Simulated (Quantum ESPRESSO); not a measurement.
# O K-edge XANES of DyAlO3 (Pm-3m), part 2 of 3

Aim: the near-edge shape at the O K edge of DyAlO3 (Pm-3m), and what the core hole does to it.

Quantum ESPRESSO 7.5; X-ray absorption near-edge structure, plane-wave PAW LDA, one-electron final states by a Lanczos continued fraction.

So far. Step 2 (The field without a hole): The mesh shows a gap of 2.96 eV, so the hole is first treated in a charged cell, without the excited electron. Step 3 (Spectrum without a core hole, O atom 3): Main maxima below 24 eV (height): 4.1 eV (1.80), 7.3 eV (1.18), 10.7 eV (1.84), 12.0 eV (2.30), 14.0 eV (1.59) and 20.2 eV (0.96). A K edge sees empty p states on the absorber.

## 6. The atom with a core hole

Level of this step: all-electron atom with a core hole and its PAW potential, LDA, scalar-relativistic (Quantum ESPRESSO).

The final state has one core electron fewer, so a PAW data set is made for an atom with that hole.

The input, O.lda-n-kjpaw-1sch.ld1.in:

```
&input
   title='O', zed=8., rel=1, iswitch=3, dft='PZ',
   config='1s1 2s2 2p5'
/
&inputp
   file_pseudopw='O.lda-n-kjpaw-1sch.UPF', author='',
   lpaw=.true.,
   pseudotype=3,
   lloc=-1,
   rcloc=1.1,
   which_augfun='PSQ',
   rmatch_augfun_nc=.true.,
   nlcc=.true.,
   new_core_ps=.true.,
   rcore=0.7,
   tm=.true.,
   zval=7,
   lgipaw_reconstruction=.true., use_paw_as_gipaw=.true.
/
4
2S  1  0  2.00  0.00  1.00  1.30  0.0
2S  1  0  0.00  1.00  1.00  1.30  0.0
2P  2  1  5.00  0.00  0.90  1.35  0.0
2P  2  1  0.00  0.05  0.90  1.35  0.0
```

On the command line:

```
> ld1.x < O.lda-n-kjpaw-1sch.ld1.in > O.lda-n-kjpaw-1sch.ld1.out
```

The log of the run:

```text
     [... banner and references ...]
PAW data will be used for GIPAW calculation
     --------------------------- All-electron run ----------------------------

     O
     scalar relativistic calculation

     atomic number is  8.00
     dft =PZ   lsd =0 sic =0 latt =0  beta=0.20 tr2=1.0E-14
     Exchange-correlation= PZ
                           (   1   1   0   0   0   0   0)
     mesh =1095 r(mesh) =  99.04343 a.u. xmin = -7.00 dx = 0.01250
     1 Ry =  13.60569312 eV, c = 137.03599908

     n l     nl                  e(Ry)          e(Ha)          e(eV)
     1 0     1S 1( 1.00)       -41.9355       -20.9678      -570.5619
     2 0     2S 1( 2.00)        -1.9275        -0.9637       -26.2246
     2 1     2P 1( 5.00)        -0.8665        -0.4332       -11.7888

     final scf error:  4.0E-15 reached in  24 iterations

     Etot =    -110.050736 Ry,     -55.025368 Ha,   -1497.316544 eV

     Ekin =     109.503055 Ry,      54.751527 Ha,    1489.864957 eV
     Encl =    -270.735536 Ry,    -135.367768 Ha,   -3683.544616 eV
     Eh   =      63.959833 Ry,      31.979916 Ha,     870.217855 eV
     Exc  =     -12.778088 Ry,      -6.389044 Ha,    -173.854739 eV

     normalization and overlap integrals

     s(1S/1S) =  1.000000  <r> =   0.1934  <r2> =    0.0503  r(max) =   0.1266
     s(1S/2S) = -0.000240
     s(2S/2S) =  1.000000  <r> =   1.0741  <r2> =    1.4086  r(max) =   0.8151
     s(2P/2P) =  1.000000  <r> =   1.0981  <r2> =    1.6070  r(max) =   0.7104

     ------------------------ End of All-electron run ------------------------

     --------------------- Generating PAW atomic setup --------------------

      Generating local potential from pseudized AE potential:
      Matching radius rcloc =   1.1000

[...]
(   1   1   0   0   0   0   0)
     mesh =1095 r(mesh) =  99.04343 a.u. xmin = -7.00 dx = 0.01250
     1 Ry =  13.60569312 eV, c = 137.03599908

     n l     nl                  e(Ry)          e(Ha)          e(eV)
[...]
final scf error:  4.0E-15 reached in  24 iterations

     Etot =    -110.050736 Ry,     -55.025368 Ha,   -1497.316544 eV

     Ekin =     109.503055 Ry,      54.751527 Ha,    1489.864957 eV
     Encl =    -270.735536 Ry,    -135.367768 Ha,   -3683.544616 eV
     Eh   =      63.959833 Ry,      31.979916 Ha,     870.217855 eV
     Exc  =     -12.778088 Ry,      -6.389044 Ha,    -173.854739 eV

     normalization and overlap integrals

     s(1S/1S) =  1.000000  <r> =   0.1934  <r2> =    0.0503  r(max) =   0.1266
     s(1S/2S) = -0.000240
     s(2S/2S) =  1.000000  <r> =   1.0741  <r2> =    1.4086  r(max) =   0.8151
     s(2P/2P) =  1.000000  <r> =   1.0981  <r2> =    1.6070  r(max) =   0.7104

     ------------------------ End of All-electron run ------------------------

     ---------------------- Testing the pseudopotential ----------------------

     O
     scalar relativistic calculation

     atomic number is  8.00   valence charge is  7.00
     dft = SLA  PZ   NOGX NOGC   lsd =0 sic =0 latt =0  beta=0.20 tr2=1.0E-14
     mesh =1095 r(mesh) =  99.04343 xmin = -7.00 dx = 0.01250

     n l     nl             e AE (Ry)        e PS (Ry)    De AE-PS (Ry)
     1 0     2S   1( 2.00)       -1.92747       -1.92748        0.00000
     2 1     2P   1( 5.00)       -0.86646       -0.86647        0.00001

     eps = 5.9E-18  iter =  4

     Etot =    -110.050736 Ry,     -55.025368 Ha,   -1497.316544 eV
     Etotps =   -50.907907 Ry,     -25.453954 Ha,    -692.637362 eV

     Ekin =      48.297585 Ry,      24.148792 Ha,     657.122117 eV
     Encl =    -128.150435 Ry,     -64.075217 Ha,   -1743.575486 eV
     Ehrt =      41.723026 Ry,      20.861513 Ha,     567.670689 eV
     Ecxc =     -12.778083 Ry,      -6.389042 Ha,    -173.854681 eV
     (Ecc =      -0.066544 Ry,      -0.033272 Ha,      -0.905381 eV)

     ---------------------- End of pseudopotential test ----------------------
```

The job ended after 0.78 s (1 MPI rank of Intel Xeon Platinum 8488C (Sapphire Rapids), shared host; peak memory 0.12 GiB).

Removing the core electron and adding it to the valence shell costs the free atom 530.6 eV.

## 7. Supercell with FCH, O atom 3

The holes are 5.2 Å apart. The excited electron is left out and a uniform background balances the charge.

The input, scf.in:

```
&control
   calculation='scf', prefix='x', pseudo_dir='../pp', outdir='tmp', tprnfor=.true.
/
&system
   ibrav=0, nat=10, ntyp=4, nbnd=36
   ecutwfc=50, ecutrho=360
   occupations='fixed'
   tot_charge=1
/
&electrons
   conv_thr=1.0e-07, electron_maxstep=120
   mixing_beta=0.5
/
ATOMIC_SPECIES
Dy 1.0 Dy.lda-spdn-kjpaw.UPF
Al 1.0 Al.lda-nl-kjpaw.UPF
O0 1.0 O.lda-n-kjpaw-1sch.UPF
O 1.0 O.lda-n-kjpaw.UPF
CELL_PARAMETERS angstrom
  3.71124700 0.00000000 3.71124700
  0.00000000 3.71124700 3.71124700
  -3.71124700 0.00000000 3.71124700
ATOMIC_POSITIONS crystal
Dy   0.00000000 0.00000000 0.00000000
Dy   0.50000000 0.00000000 0.50000000
Al   0.25000000 0.50000000 0.75000000
Al   0.75000000 0.50000000 0.25000000
O0   0.00000000 0.50000000 0.00000000
O    0.50000000 0.50000000 0.50000000
O    0.50000000 0.00000000 0.00000000
O    0.00000000 0.00000000 0.50000000
O    0.00000000 0.50000000 0.50000000
O    0.50000000 0.50000000 0.00000000
K_POINTS automatic
5 5 5 0 0 0
```

On the command line:

```
> OMP_NUM_THREADS=1 mpirun --oversubscribe --bind-to none -np 4 pw.x -nk 4 -in scf.in > scf.out
```

The log of the run:

```text
     [... banner and references ...]
[banner, memory and clock lines left out]
using ibrav=0 with symmetry is DISCOURAGED, use correct ibrav instead

     G-vector sticks info

     bravais-lattice index     =            0
     lattice parameter (alat)  =       9.9182  a.u.
     unit-cell volume          =     689.9000 (a.u.)^3
     number of atoms/cell      =           10
     number of atomic types    =            4
     number of electrons       =        64.00
     number of Kohn-Sham states=           36
     kinetic-energy cutoff     =      50.0000  Ry
     charge density cutoff     =     360.0000  Ry
     scf convergence threshold =      1.0E-07
     mixing beta               =       0.5000
     number of iterations used =            8  plain     mixing
     Exchange-correlation= SLA  PZ   NOGX NOGC
                           (   1   1   0   0   0   0   0)

     celldm(1)=   9.918220  celldm(2)=   0.000000  celldm(3)=   0.000000
     celldm(4)=   0.000000  celldm(5)=   0.000000  celldm(6)=   0.000000

     crystal axes: (cart. coord. in units of alat)
               a(1) = (   0.707107   0.000000   0.707107 )
               a(2) = (   0.000000   0.707107   0.707107 )
               a(3) = (  -0.707107   0.000000   0.707107 )

     reciprocal axes: (cart. coord. in units 2 pi/alat)
               b(1) = (  0.707107 -0.707107  0.707107 )
               b(2) = (  0.000000  1.414214 -0.000000 )
               b(3) = ( -0.707107 -0.707107  0.707107 )

     PseudoPot. #1 for Dy:     Pseudo is Projector augmented-wave + core cor, Zval = 11.0

     PseudoPot. #2 for Al:     Pseudo is Projector augmented-wave + core cor, Zval =  3.0

     ../pp/O.lda-n-kjpaw-1sch.UPF
[...]
Davidson diagonalization with overlap
     ethr =  4.22E-09,  avg # of iterations =  6.6

     total energy              =   -1475.63802203 Ry
     estimated scf accuracy    <       0.00001051 Ry

     iteration # 13     ecut=    50.00 Ry     beta= 0.50
     Davidson diagonalization with overlap
     ethr =  4.22E-09,  avg # of iterations =  4.7

     End of self-consistent calculation

          k = 0.0000 0.0000 0.0000 (  4111 PWs)   bands (ev):

   -35.3179 -35.2843 -11.5246 -11.2946 -11.2946 -11.0801 -10.9145 -10.9145
   -10.8833  -7.1330  -5.8387  -5.8387  -5.0045  -4.8935   1.0729   3.2253
     3.2253   4.4119   6.2638   6.2638   7.0961   7.7742   8.2207   8.2207
     9.2218   9.5642  10.1043  10.1043  10.3768  11.0573  11.0573  11.0906
    13.7486  13.8338  15.1895  15.7509

     [... bands of 17 further k-points ...]

     highest occupied, lowest unoccupied level (ev):    11.0906   13.7486

!    total energy              =   -1475.63802405 Ry
     total all-electron energy =    -50426.228203 Ry
     estimated scf accuracy    <       0.00000004 Ry

     The total energy is the sum of the following terms:
     one-electron contribution =     -34.79771219 Ry
     hartree contribution      =      64.61102833 Ry
     xc contribution           =    -173.95837787 Ry
     ewald contribution        =    -321.37048408 Ry
     one-center paw contrib.   =   -1010.12247823 Ry

     convergence has been achieved in  13 iterations

     Forces acting on atoms (cartesian axes, Ry/au):

     atom    1 type  1   force =     0.00000000    0.00000000    0.00000000
     atom    2 type  1   force =     0.00000000    0.00000000    0.00000000
     atom    3 type  2   force =     0.12203947   -0.00000000    0.00000000
[...]
atom    9 type  4   force =     0.00000000   -0.00000000   -0.00000000
     atom   10 type  4   force =    -0.00000000    0.00000000   -0.00000000

     Total force =     0.172590     Total SCF correction =     0.000022

     XML data file, charge density, pseudopotentials, collected wavefunctions
```

Run time: 27 s. Hardware: 4 MPI ranks; peak memory 0.18 GiB.

Energy with the hole: -686083.786 eV, cores included.

## 8. Spectrum with FCH, O atom 3

The Lanczos recursion gives the spectrum without computing empty bands; each polarisation needs a run of its own on the full k mesh. xe0 is set between filled and empty states, and states below it are cut. The file of filecore holds the core orbital, taken from the hole-free data set.

The input, xspectra.in:

```
&input_xspectra
   calculation='xanes_dipole', edge='K'
   prefix='x', outdir='tmp', xiabs=3, xe0=12.4196
   xonly_plot=.false., x_save_file='xanes.sav'
   xniter=3000, xcheck_conv=20, xerror=0.005
   xcoordcrys=.false., xepsilon(1)=1, xepsilon(2)=0, xepsilon(3)=0
/
&plot
   xnepoint=413, xemin=-10, xemax=45, terminator=.true., cut_occ_states=.true.
   xgamma=0.4
/
&pseudos
   filecore='../O.wfc'
/
&cut_occ
   cut_desmooth=0.1, cut_stepl=0.05, cut_stepu=0.05, cut_ierror=1e-5
/
6 6 6 0 0 0
```

xspectra_1.in, as its differences from xspectra.in of step 8:

```diff
@@ -5,3 +5,3 @@
    xniter=3000, xcheck_conv=20, xerror=0.005
-   xcoordcrys=.false., xepsilon(1)=1, xepsilon(2)=0, xepsilon(3)=0
+   xcoordcrys=.false., xepsilon(1)=0, xepsilon(2)=1, xepsilon(3)=0
 /
```

On the command line:

```
> OMP_NUM_THREADS=1 mpirun --oversubscribe --bind-to none -np 4 xspectra.x -nk 4 -in xspectra.in > xspectra.out
```

The log of the run:

```text
     [... banner and references ...]
Reading input_file

     calculation: xanes_dipole

     xepsilon  [cartesian coordinates]:   1.000000   0.000000   0.000000

     xonly_plot: FALSE
        => complete calculation: Lanczos + spectrum plot

     filecore (core-wavefunction file): ../O.wfc

     main plot parameters:
        cut_occ_states: TRUE
        gamma_mode:  constant
        -> using xgamma [eV]:  0.40
        xemin [eV]: -10.00
        xemax [eV]:  45.00
        xnepoint:  413
        xe0 [eV]:  12.419600 (energy zero read in input file)

     WARNING: variable ef_r is obsolete

                      Reading SCF save directory: x.save

     tmp/x.save/

     Exchange-correlation= PZ
                           (   1   1   0   0   0   0   0)

     G-vector sticks info

                           Getting the Fermi energy

     From SCF save directory:
        ehomo [eV]:   11.0906 (highest occupied level)
        elumo [eV]:   13.7486 (lowest occupied level)
        ef    [eV]:   11.0906

     -> ef (in eV) will be written in x_save_file

                           Energy zero of the spectrum

     -> ef will NOT be used as energy zero of the spectrum
       (because xe0 read in input file)

     G-vector sticks info

     bravais-lattice index     =            0
     lattice parameter (alat)  =       9.9182  a.u.
     unit-cell volume          =     689.9000 (a.u.)^3
     number of atoms/cell      =           10
     number of atomic types    =            4
     number of electrons       =        64.00
     number of Kohn-Sham states=           36
     kinetic-energy cutoff     =      50.0000  Ry
     charge density cutoff     =     360.0000  Ry
     Exchange-correlation= PZ
                           (   1   1   0   0   0   0   0)

     celldm(1)=   9.918220  celldm(2)=   0.000000  celldm(3)=   0.000000
     celldm(4)=   0.000000  celldm(5)=   0.000000  celldm(6)=   0.000000

     crystal axes: (cart. coord. in units of alat)
               a(1) = (   0.707107   0.000000   0.707107 )
               a(2) = (   0.000000   0.707107   0.707107 )
               a(3) = (  -0.707107   0.000000   0.707107 )

     reciprocal axes: (cart. coord. in units 2 pi/alat)
               b(1) = (  0.707107 -0.707107  0.707107 )
               b(2) = (  0.000000  1.414214 -0.000000 )
               b(3) = ( -0.707107 -0.707107  0.707107 )

     PseudoPot. #1 for Dy:     Pseudo is Projector augmented-wave + core cor, Zval = 11.0

     PseudoPot. #2 for Al:     Pseudo is Projector augmented-wave + core cor, Zval =  3.0

     ../pp/O.lda-n-kjpaw-1sch.UPF
     Pseudo is Projector augmented-wave + core cor, Zval =  7.0
     Shape of augmentation charge: PSQ
     Using radial grid of 1095 points,  4 beta functions with:
                l(1) =   0
                l(2) =   0
                l(3) =   1
                l(4) =   1
     Q(r) pseudized with 0 coefficients

     ../pp/O.lda-n-kjpaw.UPF
     Pseudo is Projector augmented-wave + core cor, Zval =  6.0
     Shape of augmentation charge: PSQ
     Using radial grid of 1095 points,  4 beta functions with:
                l(1) =   0
                l(2) =   0
                l(3) =   1
                l(4) =   1
     Q(r) pseudized with 0 coefficients

     atomic species   valence    mass     pseudopotential
     Dy               11.00     1.00000     Dy( 1.00)
     Al                3.00     1.00000     Al( 1.00)
     O0                7.00     1.00000     O ( 1.00)
     O                 6.00     1.00000     O ( 1.00)

     16 Sym. Ops., with inversion, found

   Cartesian axes

     site n.     atom                  positions (alat units)
         1        Dy     tau(   1) = (   0.0000000   0.0000000   0.0000000  )
         2        Dy     tau(   2) = (   0.0000000   0.0000000   0.7071068  )
         3        Al     tau(   3) = (  -0.3535534   0.3535534   1.0606602  )
         4        Al     tau(   4) = (   0.3535534   0.3535534   1.0606602  )
         5        O0     tau(   5) = (   0.0000000   0.3535534   0.3535534  )
         6        O      tau(   6) = (   0.0000000   0.3535534   1.0606602  )
         7        O      tau(   7) = (   0.3535534   0.0000000   0.3535534  )
         8        O      tau(   8) = (  -0.3535534   0.0000000   0.3535534  )
         9        O      tau(   9) = (  -0.3535534   0.3535534   0.7071068  )
        10        O      tau(  10) = (   0.3535534   0.3535534   0.7071068  )

     number of k points=   216

     Number of k-points >= 100: set verbosity='high' to print them.

     Dense  grid:    79231 G-vectors     FFT dimensions: (  60,  60,  60)

     Smooth grid:    33079 G-vectors     FFT dimensions: (  48,  45,  48)

     The potential is recalculated from file :
     tmp/x.save/charge-density

     Starting wfcs are   58 atomic wfcs
     Checking if some PAW data can be deallocated...

               Reading core wavefunction file for the absorbing atom

     ../O.wfc successfully read

                              Attributing the PAW radii
                     for the absorbing atom [units: Bohr radius]

        PAW proj 1: r_paw(l= 0)= 1.95  (1.5*r_cut)
        PAW proj 2: r_paw(l= 0)= 1.95  (1.5*r_cut)
        PAW proj 3: r_paw(l= 1)= 2.03  (1.5*r_cut)
        PAW proj 4: r_paw(l= 1)= 2.03  (1.5*r_cut)

        NB: The calculation will not necessary use all these r_paw values.
            - For a edge in the electric-dipole approximation,
              only the r_paw(l=1) values are used.
            - For a K edge in the electric-quadrupole approximation,
              only the r_paw(l=2) values are used.

            - For a L2 or L3 edge in the electric-quadrupole approximation,

              all projectors (s, p and d) are used.

                          Starting XANES calculation
                     in the electric dipole approximation

     Method of calculation based on the Lanczos recursion algorithm
        - STEP 1: Construction of a kpoint-dependent Lanczos basis,
          in which the Hamiltonian is tridiagonal (each 'iter'
          corresponds to the calculation of one more Lanczos vector)
        - STEP 2: Calculation of the cross-section as a continued fraction
          averaged over the k-points.

     ... Begin STEP 1 ...

        Radial transition matrix element(s) used in the calculation of the
        initial vector of the Lanczos basis (|tilde{phi}_abs> normalized)
        | For PAW proj. (l=1) #1: radial matrix element =   0.161351071
        | For PAW proj. (l=1) #2: radial matrix element =   0.207521030

NB: the    54 k-point are not all listed below because npool=  4
        |-------------------------------------------------------------
        ! k-point #     1:  ( 0.0000,  0.0000,  0.0000),  0.0093,   1
        |-------------------------------------------------------------
 okvan= T
        |   Norm of the initial Lanczos vector: 0.11105013E+00
        |   Estimated error at iter     20:   1.00534265
        |   Estimated error at iter     40:   0.79713130
        |   Estimated error at iter     60:   0.20140274
        |   Estimated error at iter     80:   0.02331001
        !   => CONVERGED at iter    100 with error=  0.00072492
        |-------------------------------------------------------------
        ! k-point #     2:  (-0.1179, -0.1179,  0.1179),  0.0093,   1
        |-------------------------------------------------------------
 okvan= T
        |   Norm of the initial Lanczos vector: 0.11104789E+00
        |   Estimated error at iter     20:   1.00535255
[...]
!   => CONVERGED at iter    260 with error=  0.00416225
        |-------------------------------------------------------------
     [... 51 further k-points ...]
        ! k-point #    54:  (-0.4714, -0.2357,  0.7071),  0.0093,   1
        |-------------------------------------------------------------
 okvan= T
        |   Norm of the initial Lanczos vector: 0.11106195E+00
[...]
|   Estimated error at iter    240:   0.02518995
        |   Estimated error at iter    260:   0.01409693
        |   Estimated error at iter    280:   0.00934795
        !   => CONVERGED at iter    300 with error=  0.00476982

     Results of STEP 1 successfully written in x_save_file
     x_save_file name:
     ->  xanes.sav
     x_save_file version:  2

     ... End STEP 1 ...

     ... Begin STEP 2 ...

     The spectrum is calculated using the following parameters:
        xe0 [eV]:   12.4196
        the occupied states are elimintate from the spectrum
        xemin [eV]: -10.00
        xemax [eV]:  45.00
        xnepoint:  413
        constant broadening parameter [eV]:    0.400
        Core level energy [eV]:  -543.1
         (from electron binding energy of neutral atoms in X-ray data booklet)

     Cross-section successfully written in xanes.dat

     ... End STEP 2 ...

                                END JOB XSpectra
```

Wall time 1.7 min (4 MPI ranks); peak memory 0.14 GiB.

The O K spectrum, O atom 3, full core hole (charged cell) (energy from the lowest empty level; intensity scaled to a mean of 1 over the first 20 eV; the points at xe0, where the cut of filled states can leave a spike, are interpolated):

```csv
E (eV),intensity
-2.00,0.04
-1.25,0.06
-0.50,0.09
0.25,0.18
1.00,0.44
1.75,1.06
2.50,1.62
3.25,1.47
4.00,0.81
4.75,0.43
5.50,0.42
6.25,0.82
7.00,1.27
7.75,1.34
8.50,1.36
9.25,1.83
10.00,2.54
10.75,2.35
11.50,1.58
12.25,1.03
13.00,0.82
13.75,0.90
14.50,0.54
15.25,0.42
16.00,0.36
16.75,0.47
17.50,0.65
18.25,0.66
19.00,0.70
19.75,0.73
20.50,0.64
21.25,0.47
22.00,0.40
22.75,0.34
23.50,0.44
24.25,0.78
25.00,0.92
25.75,0.73
26.50,0.61
27.25,0.51
28.00,0.63
28.75,0.64
29.50,0.56
30.25,0.55
31.00,0.48
31.75,0.49
```

Main maxima below 24 eV (height): 2.8 eV (1.76), 10.4 eV (2.71), 13.6 eV (0.93) and 19.6 eV (0.74). 

The hole costs E(hole) − E(ground) = 521.17 eV, and the lowest empty level of the hole cell lies at 13.75 eV, which puts the zero at 534.92 eV. One term is added: -8.83 eV, since the hole is spin-paired here and a spin-polarised one costs that much less in the free atom (computed apart). The photon energy is then 526.09 eV. The functional and the charged cell's background leave an error in such absolute values: in the free atom LDA prices this hole 4.1 eV below PBE (computed apart), and PBE is itself good to a few eV.

[end of part 2 of 3]

[Banner, clock and machine lines of the logs are left out without a mark of their own.]

[Logs are printed without paths, hosts, clocks, repeated set-up lines and the standing remarks that a program may print on its own settings, such as how far it seeks lower states.]

[Hosts, paths, dates, database ids (printed as entryN), source tags and the programs' standing remarks are cut or masked in the printed files.]

[Lists of maxima count a maximum above −3 eV only where it reaches 4 % of the highest in the window and stands out from its surroundings by 2 % of it (1.5 % where it reaches 55 %); shoulders and weaker maxima are passed over, and of the rest the first, up to two pre-edge ones and the few strongest are named.]
